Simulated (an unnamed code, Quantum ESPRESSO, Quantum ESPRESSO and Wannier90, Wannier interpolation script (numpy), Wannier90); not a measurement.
# NbW: spin Hall conductivity from Wannier functions

Wanted: a Wannier model of NbW with spin–orbit coupling and its spin Hall conductivity.

Method: PBE, plane waves, spinors with spin–orbit coupling; Wannier interpolation, in Quantum ESPRESSO and Wannier90.

**1. Starting point**

Symmetry: Cmmm, No. 65, orthorhombic system. Conventional cell: a = 3.235 Å, b = 4.547 Å, c = 4.598 Å, α = 90.00°, β = 90.00°, γ = 90.00°. Nb has 4 Nb at 2.79 Å and 4 W at 2.81 Å nearest. Nearest to W lie 4 W at 2.79 Å and 4 Nb at 2.81 Å. Farther neighbours are not listed.

The cell is taken from the Materials Project. The cell comes from a database of computed structures and need not be a phase that has been made.

**2. Self-consistent run**

A spin Hall current needs spin–orbit coupling here, so the states are spinors from the start. The run fixes the density and the energy scale for the windows of the Wannier step.

Input file scf.in:

```
&control
  calculation = 'scf', prefix = 'w', outdir = './tmp', pseudo_dir = './pseudo'
/
&system
  ibrav = 0, nat = 2, ntyp = 2
  ecutwfc = 70
  occupations = 'smearing', smearing = 'fd', degauss = 0.003675
  nbnd = 55
  noncolin = .true., lspinorb = .true.
/
&electrons
  conv_thr = 1e-09, mixing_beta = 0.4, mixing_mode = 'plain', electron_maxstep = 100
/
CELL_PARAMETERS angstrom
 1.61742925 -2.27362686 0.00000000
 1.61742925 2.27362686 0.00000000
 0.00000000 0.00000000 4.59849466
ATOMIC_SPECIES
 Nb 1.0 Nb.upf
 W 1.0 W.upf
ATOMIC_POSITIONS crystal
 Nb 0.00000000 0.00000000 0.00000000
 W 0.50000000 0.50000000 0.50000000
K_POINTS automatic
 8 8 5 0 0 0
```

Started as:

```
> OMP_NUM_THREADS=1 mpirun -n 4 pw.x -nk 4 -in scf.in > scf.out
```

Log:

```text
[excerpt: banner, timings and solver notes left out]
Program PWSCF v.7.5 starts
     bravais-lattice index     =            0
     lattice parameter (alat)  =       5.2728  a.u.
     unit-cell volume          =     228.2374 (a.u.)^3
     number of atoms/cell      =            2
     number of atomic types    =            2
     number of electrons       =        27.00
     number of Kohn-Sham states=           55
     kinetic-energy cutoff     =      70.0000  Ry
     charge density cutoff     =     280.0000  Ry
     scf convergence threshold =      1.0E-09
     mixing beta               =       0.4000
     number of iterations used =            8  plain     mixing
     Exchange-correlation= PBE
                           (   1   4   3   4   0   0   0)
     Non magnetic calculation with spin-orbit
     celldm(1)=   5.272795  celldm(2)=   0.000000  celldm(3)=   0.000000
     celldm(4)=   0.000000  celldm(5)=   0.000000  celldm(6)=   0.000000
     crystal axes: (cart. coord. in units of alat)
               a(1) = (   0.579673  -0.814849   0.000000 )
               a(2) = (   0.579673   0.814849   0.000000 )
               a(3) = (   0.000000   0.000000   1.648062 )
     reciprocal axes: (cart. coord. in units 2 pi/alat)
               b(1) = (  0.862555 -0.613611  0.000000 )
               b(2) = (  0.862555  0.613611 -0.000000 )
               b(3) = ( -0.000000  0.000000  0.606773 )
     PseudoPot. # 1 for Nb read from file:
     ./pseudo/Nb.upf
     Pseudo is Norm-conserving + core correction, Zval = 13.0
     Generated using ONCVPSP code by D. R. Hamann
     PseudoPot. # 2 for W  read from file:
     ./pseudo/W.upf
     Pseudo is Norm-conserving + core correction, Zval = 14.0
     Generated using ONCVPSP code by D. R. Hamann
     atomic species   valence    mass     pseudopotential
     Nb               13.00     1.00000     Nb( 1.00)
     W                14.00     1.00000     W ( 1.00)
      8 Sym. Ops., with inversion, found
   Cartesian axes
     site n.     atom                  positions (alat units)
         1        Nb     tau(   1) = (   0.0000000   0.0000000   0.0000000  )
         2        W      tau(   2) = (   0.5796732   0.0000000   0.8240312  )
     number of k points=    63  Fermi-Dirac smearing, width (Ry)=  0.0037
                       cart. coord. in units 2pi/alat
        k(    1) = (   0.0000000   0.0000000   0.0000000), wk =   0.0031250
        k(    2) = (   0.0000000   0.0000000   0.1213546), wk =   0.0062500
[... cut ...]
   -15.0709 -15.0709 -12.0657 -12.0657 -10.1861 -10.1861  -9.6581  -9.6581
    15.1184  15.1184  15.4087  15.4087  15.4915  15.4915  17.5908  17.5908
    21.6140  21.6140  22.8208  22.8208  23.6547  23.6547  25.3521  25.3521
    25.4230  25.4230  25.8439  25.8439  26.5635  26.5635  27.7680  27.7680
    29.2578  29.2578  29.3847  29.3847  31.5180  31.5180  31.7214  31.7214
    36.8401  36.8401  37.9043  37.9043  41.5078  41.5078  41.9624
          k =-0.8626 0.0000 0.1214 (  2256 PWs)   bands (ev):
   -53.3251 -53.3251 -34.0989 -34.0989 -24.9091 -24.9091 -15.4438 -15.4438
   -15.0627 -15.0627 -12.0759 -12.0759 -10.1894 -10.1894  -9.6749  -9.6749
    15.4215  15.4215  15.7231  15.7231  15.8167  15.8167  18.0265  18.0265
    20.1590  20.1590  22.0150  22.0150  23.6385  23.6385  24.0714  24.0714
    25.0814  25.0814  25.6662  25.6662  26.4882  26.4882  28.6145  28.6145
    29.5652  29.5652  30.6180  30.6180  31.6332  31.6332  33.1197  33.1197
    36.2995  36.2995  39.0358  39.0358  40.8326  40.8326  41.3126
          k =-0.8626 0.0000 0.2427 (  2266 PWs)   bands (ev):
   -53.3251 -53.3251 -34.0996 -34.0996 -24.9077 -24.9077 -15.4360 -15.4360
   -15.0492 -15.0492 -12.0929 -12.0929 -10.1947 -10.1947  -9.7026  -9.7026
    15.9760  15.9760  16.4566  16.4566  16.7515  16.7515  18.2743  18.2743
    19.2663  19.2663  20.8294  20.8294  21.3366  21.3366  22.0057  22.0057
    25.7473  25.7473  26.3351  26.3351  26.8042  26.8042  28.5522  28.5522
    30.0024  30.0024  31.6576  31.6576  32.7947  32.7947  34.9609  34.9609
    36.0782  36.0782  38.8788  38.8788  40.0227  40.0227  40.2349
     the Fermi energy is    19.8398 ev
!    total energy              =    -276.57996821 Ry
     estimated scf accuracy    <          1.5E-10 Ry
     smearing contrib. (-TS)   =      -0.00074701 Ry
     internal energy E=F+TS    =    -276.57922120 Ry
     The total energy is F=E-TS. E is the sum of the following terms:
     one-electron contribution =     -31.25196860 Ry
     hartree contribution      =      31.24432655 Ry
     xc contribution           =     -59.39561367 Ry
     ewald contribution        =    -217.17596548 Ry
     convergence has been achieved in   9 iterations
     XML data file, charge density, pseudopotentials, collected wavefunctions
     Called by init_run:
     Called by electrons:
     Called by c_bands:
     Called by *egterg:
     Called by h_psi:
                                        0.00s GPU  (     712 calls)
     General routines
     Parallel routines
=------------------------------------------------------------------------------=
   JOB DONE.
=------------------------------------------------------------------------------=
=------------------------------------------------------------------------------=
   JOB DONE.
=------------------------------------------------------------------------------=
```

Wall time 57 s (4 MPI ranks of Arm Neoverse V2, shared host).

Numbers from this step:

| Quantity | Value |
| --- | --- |
| Fermi energy | 19.84 eV |

The run, held to time reversal, converged; its Fermi energy lies at 19.84 eV on this program's zero.

**3. Reference path**

A path that lies mostly off the mesh serves as the test of the interpolation.

Input file bands.in:

```
&control
  calculation = 'bands', prefix = 'w', outdir = './tmp', pseudo_dir = './pseudo', verbosity = 'low'
/
&system
  ibrav = 0, nat = 2, ntyp = 2
  ecutwfc = 70
  occupations = 'smearing', smearing = 'fd', degauss = 0.003675
  nbnd = 55
  noncolin = .true., lspinorb = .true.
/
&electrons
  conv_thr = 1e-09, mixing_beta = 0.4, mixing_mode = 'plain', electron_maxstep = 100, diago_full_acc = .true.
/
CELL_PARAMETERS angstrom
 1.61742925 -2.27362686 0.00000000
 1.61742925 2.27362686 0.00000000
 0.00000000 0.00000000 4.59849466
ATOMIC_SPECIES
 Nb 1.0 Nb.upf
 W 1.0 W.upf
ATOMIC_POSITIONS crystal
 Nb 0.00000000 0.00000000 0.00000000
 W 0.50000000 0.50000000 0.50000000
K_POINTS crystal_b
6
 0.00000000 0.00000000 0.00000000 10
 -0.50000000 0.50000000 0.00000000 10
 -0.37651797 0.62348203 0.00000000 10
 0.37651797 0.37651797 0.00000000 10
 0.00000000 0.00000000 0.00000000 10
 0.00000000 0.00000000 0.50000000 10
```

Started as:

```
> OMP_NUM_THREADS=1 mpirun -n 4 pw.x -nk 4 -in bands.in > bands.out
```

Log:

```text
[excerpt: banner, timings and solver notes left out]
[banner, memory and clock lines left out]
     bravais-lattice index     =            0
     lattice parameter (alat)  =       5.2728  a.u.
     unit-cell volume          =     228.2374 (a.u.)^3
     number of atoms/cell      =            2
     number of atomic types    =            2
     number of electrons       =        27.00
     number of Kohn-Sham states=           55
     kinetic-energy cutoff     =      70.0000  Ry
     charge density cutoff     =     280.0000  Ry
     Exchange-correlation= PBE
[...]
-53.4193 -53.4193 -34.3796 -34.3796 -24.6690 -24.6690 -14.9731 -14.9731
   -14.5832 -14.5832 -11.5832 -11.5832  -9.6049  -9.6049  -9.1101  -9.1101
    13.7119  13.7119  15.5305  15.5305  18.0711  18.0711  18.8379  18.8379
    18.9099  18.9099  19.3661  19.3661  21.9516  21.9516  22.1720  22.1720
    22.6458  22.6458  22.7836  22.7836  22.9520  22.9520  23.5007  23.5007
    34.6652  34.6652  34.7635  34.7635  36.1835  36.1835  36.3708  36.3708
    38.5427  38.5427  38.8365  38.8365  41.3130  41.3130  41.5950
     XML data file, pseudopotentials, collected wavefunctions
                                        0.00s GPU  (     784 calls)
                                        0.00s GPU  (     784 calls)
```

Elapsed: 46 s, on 4 MPI ranks.

**4. Non-self-consistent run**

This interface needs every point of a uniform mesh, without symmetry, and many empty states for the outer window.

Input file nscf.in:

```
&control
  calculation = 'nscf', prefix = 'w', outdir = './tmp', pseudo_dir = './pseudo', verbosity = 'low'
/
&system
  ibrav = 0, nat = 2, ntyp = 2
  ecutwfc = 70
  occupations = 'smearing', smearing = 'fd', degauss = 0.003675
  nbnd = 90
  noncolin = .true., lspinorb = .true.
  nosym = .true., noinv = .true.
/
&electrons
  conv_thr = 1e-09, mixing_beta = 0.4, mixing_mode = 'plain', electron_maxstep = 100, diago_full_acc = .true.
/
CELL_PARAMETERS angstrom
 1.61742925 -2.27362686 0.00000000
 1.61742925 2.27362686 0.00000000
 0.00000000 0.00000000 4.59849466
ATOMIC_SPECIES
 Nb 1.0 Nb.upf
 W 1.0 W.upf
ATOMIC_POSITIONS crystal
 Nb 0.00000000 0.00000000 0.00000000
 W 0.50000000 0.50000000 0.50000000
K_POINTS crystal
75
 0.0000000000 0.0000000000 0.0000000000 0.01333333
 0.0000000000 0.0000000000 0.3333333333 0.01333333
 0.0000000000 0.0000000000 0.6666666667 0.01333333
 ... (the rest of the uniform mesh)
```

Started as:

```
> OMP_NUM_THREADS=1 mpirun -n 4 pw.x -nk 4 -in nscf.in > nscf.out
```

Log:

```text
[excerpt: banner, timings and solver notes left out]
[banner, memory and clock lines left out]
     bravais-lattice index     =            0
     lattice parameter (alat)  =       5.2728  a.u.
     unit-cell volume          =     228.2374 (a.u.)^3
     number of atoms/cell      =            2
     number of atomic types    =            2
     number of electrons       =        27.00
     number of Kohn-Sham states=           90
     kinetic-energy cutoff     =      70.0000  Ry
     charge density cutoff     =     280.0000  Ry
[...]
42.9171  42.9171  44.5873  44.5873  46.9542  46.9542  47.4245  47.4245
    48.0438  48.0438  48.6079  48.6079  49.6262  49.6262  51.5444  51.5444
    52.6103  52.6103  53.3675  53.3675  53.8196  53.8196  54.2170  54.2170
    58.3594  58.3594  58.7373  58.7373  59.9804  59.9804  60.6182  60.6182
    61.8112  61.8112
     the Fermi energy is    19.8041 ev
     (compare with:    19.8398 eV, computed in scf)
     XML data file, pseudopotentials, collected wavefunctions
                                        0.00s GPU  (    1260 calls)
                                        0.00s GPU  (    1260 calls)
```

Run time: 2.4 min. Hardware: 4 MPI ranks; 9.4 min of CPU time.

**5. The interface to Wannier90**

Overlaps between neighbouring points give spreads and the position operator; the spin matrices serve the spin current.

Input file pw2wan.in:

```
&inputpp
  outdir = './tmp', prefix = 'w', seedname = 'w'
  write_mmn = .true., write_amn = .true., write_spn = .true., spn_formatted = .true.
/
```

Started as:

```
> OMP_NUM_THREADS=1 mpirun -n 4 pw2wannier90.x -in pw2wan.in > pw2wannier90.out
```

Log:

```text
[excerpt: banner, timings and solver notes left out]
[banner, memory and clock lines left out]
     Reading nscf_save data
     ./tmp/w.save/
     IMPORTANT: XC functional enforced from input :
     Exchange-correlation= PBE
                           (   1   4   3   4   0   0   0)
     Any further DFT definition will be discarded
     Please, verify this is what you really want
     Reading collected, re-writing distributed wavefunctions
      Spin CASE ( non-collinear )
  Wannier mode is: standalone
  -----------------
  *** Reading nnkp
  -----------------
[...]
0.000000    0.000000    0.000000  1  1  1    1.000000
[... cut ...]
  *** Compute  A projections
  Number of local k points =       75
  AMN calculated
  ---------------
  *** Compute  M
  ---------------
  Number of local k points =       75
  MMN calculated
  ------------------
  *** Compute  Spin
  ------------------
  Number of local k points =       75
  SPIN calculated
  *** Orbital terms are not computed
  *** SHC terms are not computed
  ----------------
  *** Write bands
  ----------------
  *** Plot info is not printed
  *** Parity info is not printed
  ------------
  *** Stop pp
  ------------
     Internal routines:
     Internal routines:
```

It took 24 s on 4 MPI ranks; 96 s of CPU time.

**6. Subspace and localisation**

Wannier90 first disentangles the subspace, then fixes the gauge.

Input file w.win:

```
num_wann = 36
num_bands = 74
exclude_bands = 1-16
dis_win_max = 60.29
dis_froz_max = 22.84
dis_num_iter = 200
dis_conv_tol = 1e-7
dis_mix_ratio = 0.8
num_iter = 200
conv_tol = 1e-6
conv_window = 4
num_print_cycles = 50
guiding_centres = true
spinors = true
spn_formatted = true
write_u_matrices = true
begin projections
f=0.000000,0.000000,0.000000:s;p;d
f=0.500000,0.500000,0.500000:s;p;d
end projections
begin unit_cell_cart
ang
 1.61742925 -2.27362686 0.00000000
 1.61742925 2.27362686 0.00000000
 0.00000000 0.00000000 4.59849466
end unit_cell_cart
begin atoms_frac
Nb 0.00000000 0.00000000 0.00000000
W 0.50000000 0.50000000 0.50000000
end atoms_frac
mp_grid = 5 5 3
begin kpoints
 0.0000000000 0.0000000000 0.0000000000
 0.0000000000 0.0000000000 0.3333333333
 0.0000000000 0.0000000000 0.6666666667
 ... (the rest of the uniform mesh)
end kpoints
```

Started as:

```
> OMP_NUM_THREADS=1 mpirun -n 4 wannier90.x w > wannier90.out
```

Log:

```text
[excerpt: banners, tables of k-points and intermediate centres left out]
                                    SYSTEM
                                    ------
                              Lattice Vectors (Ang)
                    a_1     1.617429  -2.273627   0.000000
                    a_2     1.617429   2.273627   0.000000
                    a_3     0.000000   0.000000   4.598495
                   Unit Cell Volume:      33.82129  (Ang^3)
                        Reciprocal-Space Vectors (Ang^-1)
                    b_1     1.942337  -1.381754   0.000000
                    b_2     1.942337   1.381754  -0.000000
                    b_3    -0.000000   0.000000   1.366357
 *----------------------------------------------------------------------------*
 |   Site       Fractional Coordinate          Cartesian Coordinate (Ang)     |
 +----------------------------------------------------------------------------+
 | nb   1   0.00000   0.00000   0.00000   |    0.00000   0.00000   0.00000    |
 | w    1   0.50000   0.50000   0.50000   |    1.61743   0.00000   2.29925    |
 *----------------------------------------------------------------------------*
                                ------------
                                K-POINT GRID
[... cut ...]
  WF centre and spread   18  ( -0.000000, -0.000002,  0.000005 )     0.96901799
  WF centre and spread   19  (  0.863611, -0.000689,  2.507115 )     1.16132021
  WF centre and spread   20  (  0.769791,  0.000715,  2.275053 )     1.17453744
  WF centre and spread   21  (  1.204910,  0.017161,  1.728515 )     1.20610528
  WF centre and spread   22  (  1.582216, -0.064339,  3.081716 )     1.24130805
  WF centre and spread   23  (  2.361256, -0.001115,  2.528704 )     1.16397620
  WF centre and spread   24  (  2.468772, -0.000129,  2.319902 )     1.17346261
  WF centre and spread   25  (  1.616656, -0.760689,  2.314640 )     1.23815043
  WF centre and spread   26  (  1.617392,  0.753579,  2.335845 )     1.24334492
  WF centre and spread   27  (  1.606658, -0.032924,  2.963912 )     1.20478976
  WF centre and spread   28  (  1.635125,  0.059769,  1.529973 )     1.24050281
  WF centre and spread   29  (  2.050716,  0.008669,  1.741075 )     1.20536306
  WF centre and spread   30  (  1.631175,  0.000173,  2.302200 )     1.16310538
  WF centre and spread   31  (  1.617396,  0.010880,  2.228093 )     1.09822913
  WF centre and spread   32  (  1.617286, -0.000828,  2.344646 )     1.09505301
  WF centre and spread   33  (  1.617949,  0.759591,  2.379604 )     1.23818209
  WF centre and spread   34  (  1.617758, -0.748233,  2.204869 )     1.24315177
  WF centre and spread   35  (  1.617621, -0.000847,  2.299248 )     0.98964882
  WF centre and spread   36  (  1.617276, -0.000158,  2.299239 )     0.99001231
  Sum of centres and spreads ( 29.113770,  0.000643, 41.384058 )    40.35067055
         Spreads (Ang^2)       Omega I      =    34.013790895
        ================       Omega D      =     0.010095887
                               Omega OD     =     6.326783792
    Final Spread (Ang^2)       Omega Total  =    40.350670574
 Writing checkpoint file w.chk... done
 *---------------------------------------------------------------------------*
 |                               PLOTTING                                    |
 *---------------------------------------------------------------------------*
 *===========================================================================*
 *===========================================================================*
 All done: wannier90 exiting
```

Hardware: 4 MPI ranks.

Wannier90's subspace iteration was stopped at its cap, which is common practice; the check of the interpolation is the first test of the model.

Read from the output:

- gauge-invariant spread: 34.01 Å²
- diagonal spread: 0.01010 Å²
- off-diagonal spread: 6.327 Å²
- total spread: 40.35 Å²

[end of part 1 of 2]

[Logs and program files are shortened in this print: banners, set-up blocks, solver, clock and traceback lines can be left out without a mark of their own.]

[Logs are printed without paths, hosts, clocks, repeated set-up lines and the standing remarks that a program may print on its own settings, such as how far it seeks lower states.]

[Hosts, paths, dates, database ids (printed as entryN), source tags and the programs' standing remarks are cut or masked in the printed files.]

[Where a cell is said to come from a database of computed structures, the database is the Materials Project.]

[Lattice constants of own cells that a recipe calls measured were typed without a cited source.]
